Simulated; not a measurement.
**Cost against accuracy in the optics of HgTe (Coloradoite)**

How far do the settings move the optical read-outs of HgTe (Coloradoite)? The cell comes from an older database entry, whose edges can differ from later determinations, mostly by under a per cent.

Method: DFT, PBE, plane-wave PAW, default files, scalar-relativistic, independent-particle optical response without local fields.

The database entry behind the starting cell differs from later determinations by our own check (about 0.5 % short), so it need not match the best structure at ambient conditions.

## Step 1: The starting structure

The structure is cubic, space group F-43m (No. 216). Conventional cell: a = 6.429 Å, b = 6.429 Å, c = 6.429 Å, α = 90.00°, β = 90.00°, γ = 90.00°. Nearest to Hg lie 4 Te at 2.78 Å. Nearest to Te lie 4 Hg at 2.78 Å. Farther neighbours and most contacts between anions are not listed.

## Step 2: Spectrum

The spectrum is a sum over vertical transitions between filled and empty bands at the fixed density, so many empty bands are needed.

The input, input.yaml:

```yaml
crystal:
  lattice:
    - [0.0, 3.2145, 3.2145]
    - [3.2145, 0.0, 3.2145]
    - [3.2145, 3.2145, 0.0]
  atoms:
    - { symbol: Hg, position: [0.0, 0.0, 0.0] }
    - { symbol: Te, position: [0.75, 0.75, 0.75] }
kpoints:
  mp_grid: { grid: [8, 8, 8] }
scf:
  occupations: { method: fermi_dirac, width: 0.05 }
hamiltonian:
  xc: pbe
  pseudopotentials: { kind: paw }
output:
  optics:
    e_range: [0, 20]
    de: 0.05
    sigma: 0.1
    drude_damping: 0.05
    nscf_kmesh: { grid: [12, 12, 12] }
    bands: { spectra_wanted_up_to: 20 }
```

Run with:

```sh
$ dft run input.yaml --threads 4 --pin off --max-ram 8192MiB --backend cpu --events-out ev --progress --plain --runs-dir out
```

Numbers of over 12 decimals in the logs are rounded to 6 here.

What it wrote:

```text
[...]
Crystal: 2 atoms, lattice volume = 66.431 Å³
Basis set: ecut = 420 eV, 1291 PW (Γ)
Bands: 22, of which v1, the nominal top of the filled ones, is band 18 counted from 1 (17 counted from 0)
[...]
Space group: F-43m (ITA 216), of the structure as read, at distance tolerance 4.1e-5 Å
k-points: 29 of 512 (time reversal used)
[...]
preconditioner: auto → none  [insulator: Δε(μ)=0.680 eV  Ē_g=10.698 eV  σ=0.050 eV  W_gap=0.73  n_scr=14 (ndim 8)  ℏωp=19.3 eV  f_vac=0.179  D(μ)=0.06/eV (n_scr^D=0)  ε∞_Penn≈4.3]
[...]
SCF 1 converged in 8 iterations: F = -20793.656907 eV  dr2 = 2.45e-12
[...]
SCF converged after 8 iterations
Free energy (F): -20793.656907 eV
[...]
Fermi energy:    9.053209 eV
[...]
(head of the table of spectra)
# intraband_term = drude
# n_periodic_directions = 3
# eps1_interband_at_0(xx yy zz xy xz yz) = 21.544972 21.544972 21.544972 0.000000 -0.000000 0.000000
# eps1_interband_at_0_completed(xx yy zz) = 21.622713 21.622713 21.622713
# k_sum = mesh_cells
# eps2_relative_error = 0.0007
# drude_weight_relative_error = 0.0033
# eps1_interband_at_0_relative_error = 0.0103
# f_sum_interband_n_eff(xx yy zz) = 24.619520 24.619520 24.619520
# f_sum_interband_n_eff_momentum_only(xx yy zz) = 12.780652 12.780652 12.780652
# fermi_ev = 9.128478
# fermi_mp_grid = 12 12 12
# fermi_mp_shift = 0 0 0
# occupation_method = fermi_dirac
# smearing_width_ev = 5e-2
# drude_damping_ev = 5e-2
# drude_plasma_energy_squared_ev2(xx yy zz xy xz yz) = 0.105526 0.105526 0.105526 0.000000 -0.000000 -0.000000
# drude_plasma_energy_ev(xx yy zz) = 0.324848 0.324848 0.324848
# f_sum_intraband_n_eff(xx yy zz) = 0.005084 0.005084 0.005084
# f_sum_n_eff(xx yy zz) = 24.624604 24.624604 24.624604 of n_electrons = 36.000000
```

Run time: 50 s. Hardware: 4 threads of Arm Neoverse V1, shared host; peak memory 1.3 GiB; 3.2 min of CPU time.

Numbers from this step:

- main peak of the optical conductivity above 1 eV, first axis: 4.251 eV
- centre of weight of the strongest loss peak in the window: 13.66 eV
- Drude plasma energy, first axis: 0.3248 eV
- bands summed: 53
- spectra valid up to: 31.06 eV
- program's estimate of the k-sum error in Im epsilon: 0.07 %
- electrons in the f-sum: 24.62

The Im ε, any direction has structure finer than the step of the table below, so its rows give means over 1 eV, whole bins alone (the curve runs from 0.3 to 20 eV). Peaks (eV: height): 1.8: 15.3, 4.2: 15.2, 5.8: 10.7.

The Im ε, any direction by photon energy; means over each step:

photon energy (eV), Im ε, any direction and a bar:
```
        1        6.1 ###############
        2       12.1 ##############################
        3        7.8 ###################
        4       10.8 ###########################
        5        7.5 ##################
        6        7.6 ##################
        7        3.8 #########
        8        2.2 ####
        9        2.3 #####
       10        1.5 ##
       11        1.0 #
       12        1.0 #
       13        0.8 #
       14        0.7 
       15        0.6 
       16        0.5 
       17        0.7 
       18        0.7 #
       19        0.6
```

## Step 3: Functional r2SCAN

The geometry of step 2 again, with the functional and the cutoff changed.

One rung up from the GGA: a meta-GGA.

This step: DFT, r2SCAN, plane-wave PAW, default files, scalar-relativistic, independent-particle optical response without local fields.

input.yaml, as its differences from that of step 2:

```diff
@@ -13,3 +13,3 @@
 hamiltonian:
-  xc: pbe
+  xc: r2scan
   pseudopotentials: { kind: paw }
```

Total energies of two functionals don't compare. The cutoff isn't typed and follows the default for these files.

What it wrote:

```text
[...]
Crystal: 2 atoms, lattice volume = 66.431 Å³
Basis set: ecut = 500 eV, 1687 PW (Γ), exchange–correlation on 144×144×144 points (64 copies of the dense FFT grid, shifted against one another)
Bands: 22, of which v1, the nominal top of the filled ones, is band 18 counted from 1 (17 counted from 0)
[...]
k-points: 29 of 512 (time reversal used)
[...]
SCF 1 converged in 8 iterations: F = -20823.000463 eV  dr2 = 1.93e-12
[...]
SCF converged after 8 iterations
Free energy (F): -20823.000463 eV
[...]
Fermi energy:    8.820532 eV
[...]
(head of the table of spectra)
# intraband_term = drude
# n_periodic_directions = 3
[...]
# eps1_interband_at_0_completed(xx yy zz) = 17.296558 17.296558 17.296558
# k_sum = mesh_cells
# eps2_relative_error = 0.0004
# drude_weight_relative_error = 0.0105
# eps1_interband_at_0_relative_error = 0.0051
# f_sum_interband_n_eff(xx yy zz) = 25.612763 25.612763 25.612763
# f_sum_interband_n_eff_momentum_only(xx yy zz) = 12.174866 12.174866 12.174866
# fermi_ev = 8.927222
# fermi_mp_grid = 12 12 12
# fermi_mp_shift = 0 0 0
# occupation_method = fermi_dirac
# smearing_width_ev = 5e-2
# drude_damping_ev = 5e-2
[...]
# drude_plasma_energy_ev(xx yy zz) = 0.288293 0.288293 0.288293
# f_sum_intraband_n_eff(xx yy zz) = 0.004004 0.004004 0.004004
# f_sum_n_eff(xx yy zz) = 25.616767 25.616767 25.616767 of n_electrons = 36.000000
```

The job ended after 89 s (4 threads; peak memory 1.5 GiB).

This step gave:

* main peak of the optical conductivity above 1 eV, first axis: 4.538 eV
* Drude plasma energy, first axis: 0.2883 eV
* spectra valid up to: 32.44 eV
* program's estimate of the k-sum error in Im epsilon: 0.04 %
* electrons in the f-sum: 25.62

The Im ε has structure finer than the step of the table below, so its rows give means over 0.5 eV, whole bins alone (the curve runs from 0.3 to 20 eV). Peaks (eV: height): base run 1.80: 15.3, 4.25: 15.2, 5.85: 10.7; functional r2SCAN 2.10: 13.0, 4.55: 14.4, 6.15: 10.3.

The runs together. Table of Im ε by photon energy; means over each step:

```tsv
photon energy (eV)	base run	functional r2SCAN
1.0	5.80	4.02
1.5	9.95	5.60
2.0	13.2	11.0
2.5	9.30	10.0
3.0	7.62	7.74
3.5	7.56	7.00
4.0	11.5	7.87
4.5	10.6	12.5
5.0	7.53	7.92
5.5	7.03	6.60
6.0	8.56	7.99
6.5	5.21	7.06
7.0	3.78	4.58
7.5	2.75	3.48
8.0	2.08	2.36
8.5	2.18	1.98
9.0	2.26	2.06
9.5	2.19	2.16
10.0	1.43	2.16
10.5	0.998	1.38
11.0	1.02	0.979
11.5	1.09	0.990
12.0	0.998	1.05
12.5	1.00	0.954
13.0	0.801	0.992
13.5	0.810	0.824
14.0	0.703	0.746
14.5	0.519	0.728
15.0	0.584	0.546
15.5	0.596	0.521
16.0	0.497	0.596
16.5	0.547	0.521
17.0	0.695	0.477
17.5	0.774	0.594
18.0	0.711	0.691
18.5	0.634	0.732
19.0	0.538	0.646
19.5	0.540	0.563
```

The conductivity's main peak above 1 eV goes from 4.25 to 4.54 eV and the Drude plasma energy along the first axis goes from 0.325 to 0.288 eV, at 1.8 times the base run's time.

## Step 4: Functional LDA

The cell stays as it is, so only the potential changes with the functional.

This step: DFT, LDA, plane-wave PAW, default files, scalar-relativistic, independent-particle optical response without local fields.

input.yaml, as its differences from that of step 3:

```diff
@@ -13,3 +13,3 @@
 hamiltonian:
-  xc: r2scan
+  xc: lda
   pseudopotentials: { kind: paw }
```

What it wrote:

```text
[...]
Crystal: 2 atoms, lattice volume = 66.431 Å³
Basis set: ecut = 420 eV, 1291 PW (Γ)
Bands: 22, of which v1, the nominal top of the filled ones, is band 18 counted from 1 (17 counted from 0)
[...]
k-points: 29 of 512 (time reversal used)
[...]
SCF 1 converged in 8 iterations: F = -20349.886129 eV  dr2 = 2.43e-12
[...]
SCF converged after 8 iterations
Free energy (F): -20349.886129 eV
[...]
Fermi energy:    8.715845 eV
[...]
(head of the table of spectra)
# intraband_term = drude
# n_periodic_directions = 3
[...]
# eps1_interband_at_0_completed(xx yy zz) = 24.245003 24.245003 24.245003
# k_sum = mesh_cells
# eps2_relative_error = 0.0007
# drude_weight_relative_error = 0.0105
# eps1_interband_at_0_relative_error = 0.0076
# f_sum_interband_n_eff(xx yy zz) = 24.697845 24.697845 24.697845
# f_sum_interband_n_eff_momentum_only(xx yy zz) = 12.809612 12.809612 12.809612
# fermi_ev = 8.777031
# fermi_mp_grid = 12 12 12
# fermi_mp_shift = 0 0 0
# occupation_method = fermi_dirac
# smearing_width_ev = 5e-2
# drude_damping_ev = 5e-2
[...]
# drude_plasma_energy_ev(xx yy zz) = 0.341918 0.341918 0.341918
# f_sum_intraband_n_eff(xx yy zz) = 0.005632 0.005632 0.005632
# f_sum_n_eff(xx yy zz) = 24.703477 24.703477 24.703477 of n_electrons = 36.000000
```

Wall time 49 s (4 threads); peak memory 1.3 GiB; 3.2 min of CPU time.

This step gave:

* main peak of the optical conductivity above 1 eV, first axis: 4.168 eV
* Drude plasma energy, first axis: 0.3419 eV
* spectra valid up to: 30.92 eV
* program's estimate of the k-sum error in Im epsilon: 0.07 %
* electrons in the f-sum: 24.70

The Im ε has structure finer than the step of the table below, so its rows give means over 1 eV, whole bins alone (the curve runs from 0.3 to 20 eV). Peaks (eV: height): base run 1.8: 15.3, 4.2: 15.2, 5.8: 10.7; functional LDA 1.6: 16.6, 4.2: 15.7, 5.8: 10.7.

The runs together. Im ε against photon energy; means over each step:

```tsv
photon energy (eV)	base run	functional LDA
1	6.13	7.60
2	12.1	12.7
3	7.81	7.81
4	10.8	11.4
5	7.50	7.37
6	7.62	7.47
7	3.85	3.67
8	2.19	2.17
9	2.26	2.26
10	1.46	1.34
11	1.04	1.06
12	1.02	1.01
13	0.837	0.824
14	0.697	0.703
15	0.577	0.595
16	0.515	0.504
17	0.686	0.692
18	0.715	0.720
19	0.555	0.561
```

The conductivity's main peak above 1 eV goes from 4.25 to 4.17 eV and the Drude plasma energy along the first axis goes from 0.325 to 0.342 eV, at about the same cost.

## Step 5: Functional PBEsol

The geometry of step 2 again, with the functional changed.

This step: DFT, PBEsol, plane-wave PAW, default files, scalar-relativistic, independent-particle optical response without local fields.

input.yaml, as its differences from that of step 4:

```diff
@@ -13,3 +13,3 @@
 hamiltonian:
-  xc: lda
+  xc: pbesol
   pseudopotentials: { kind: paw }
```

What it wrote:

```text
[...]
Crystal: 2 atoms, lattice volume = 66.431 Å³
Basis set: ecut = 420 eV, 1291 PW (Γ)
Bands: 22, of which v1, the nominal top of the filled ones, is band 18 counted from 1 (17 counted from 0)
[...]
k-points: 29 of 512 (time reversal used)
[...]
SCF 1 converged in 8 iterations: F = -20569.799852 eV  dr2 = 7.02e-12
[...]
SCF converged after 8 iterations
Free energy (F): -20569.799852 eV
[...]
Fermi energy:    8.901999 eV
[...]
(head of the table of spectra)
# intraband_term = drude
# n_periodic_directions = 3
[...]
# eps1_interband_at_0_completed(xx yy zz) = 22.730587 22.730587 22.730587
# k_sum = mesh_cells
# eps2_relative_error = 0.0007
# drude_weight_relative_error = 0.0081
# eps1_interband_at_0_relative_error = 0.0092
# f_sum_interband_n_eff(xx yy zz) = 24.617863 24.617863 24.617863
# f_sum_interband_n_eff_momentum_only(xx yy zz) = 12.788868 12.788868 12.788868
# fermi_ev = 8.971394
# fermi_mp_grid = 12 12 12
# fermi_mp_shift = 0 0 0
# occupation_method = fermi_dirac
# smearing_width_ev = 5e-2
# drude_damping_ev = 5e-2
[...]
# drude_plasma_energy_ev(xx yy zz) = 0.331608 0.331608 0.331608
# f_sum_intraband_n_eff(xx yy zz) = 0.005298 0.005298 0.005298
# f_sum_n_eff(xx yy zz) = 24.623161 24.623161 24.623161 of n_electrons = 36.000000
```

Run time: 50 s. Hardware: 4 threads; peak memory 1.3 GiB.

Read-outs, printed or worked out from the files:

* main peak of the optical conductivity above 1 eV, first axis: 4.207 eV
* Drude plasma energy, first axis: 0.3316 eV
* spectra valid up to: 30.96 eV
* electrons in the f-sum: 24.62

The Im ε has structure finer than the step of the table below, so its rows give means over 0.5 eV, whole bins alone (the curve runs from 0.3 to 20 eV). Peaks (eV: height): base run 1.80: 15.3, 4.25: 15.2, 5.85: 10.7; functional PBEsol 1.75: 15.8, 4.20: 15.6, 5.75: 10.7.

The runs together. Im ε against photon energy; means over each step:

```tsv
photon energy (eV)	base run	functional PBEsol
1.0	5.80	6.27
1.5	9.95	11.4
2.0	13.2	13.0
2.5	9.30	9.18
3.0	7.62	7.61
3.5	7.56	7.75
4.0	11.5	12.7
4.5	10.6	10.3
5.0	7.53	7.37
5.5	7.03	7.58
6.0	8.56	8.04
6.5	5.21	4.99
7.0	3.78	3.69
7.5	2.75	2.61
8.0	2.08	2.14
8.5	2.18	2.17
9.0	2.26	2.28
9.5	2.19	2.08
10.0	1.43	1.35
10.5	0.998	1.01
11.0	1.02	1.04
11.5	1.09	1.06
12.0	0.998	1.02
12.5	1.00	0.979
13.0	0.801	0.785
13.5	0.810	0.817
14.0	0.703	0.695
14.5	0.519	0.537
15.0	0.584	0.618
15.5	0.596	0.563
16.0	0.497	0.494
16.5	0.547	0.567
17.0	0.695	0.706
17.5	0.774	0.768
18.0	0.711	0.707
18.5	0.634	0.627
19.0	0.538	0.542
19.5	0.540	0.542
```

The conductivity's main peak above 1 eV goes from 4.25 to 4.21 eV and the Drude plasma energy along the first axis goes from 0.325 to 0.332 eV, at about the same cost.

(Part 1 of 2 ends here.)

[Logs are printed without paths, hosts, clocks, repeated set-up lines and the standing remarks that a program may print on its own settings, such as how far it seeks lower states.]

[Hosts, paths, dates, database ids (printed as entryN), source tags and the programs' standing remarks are cut or masked in the printed files.]
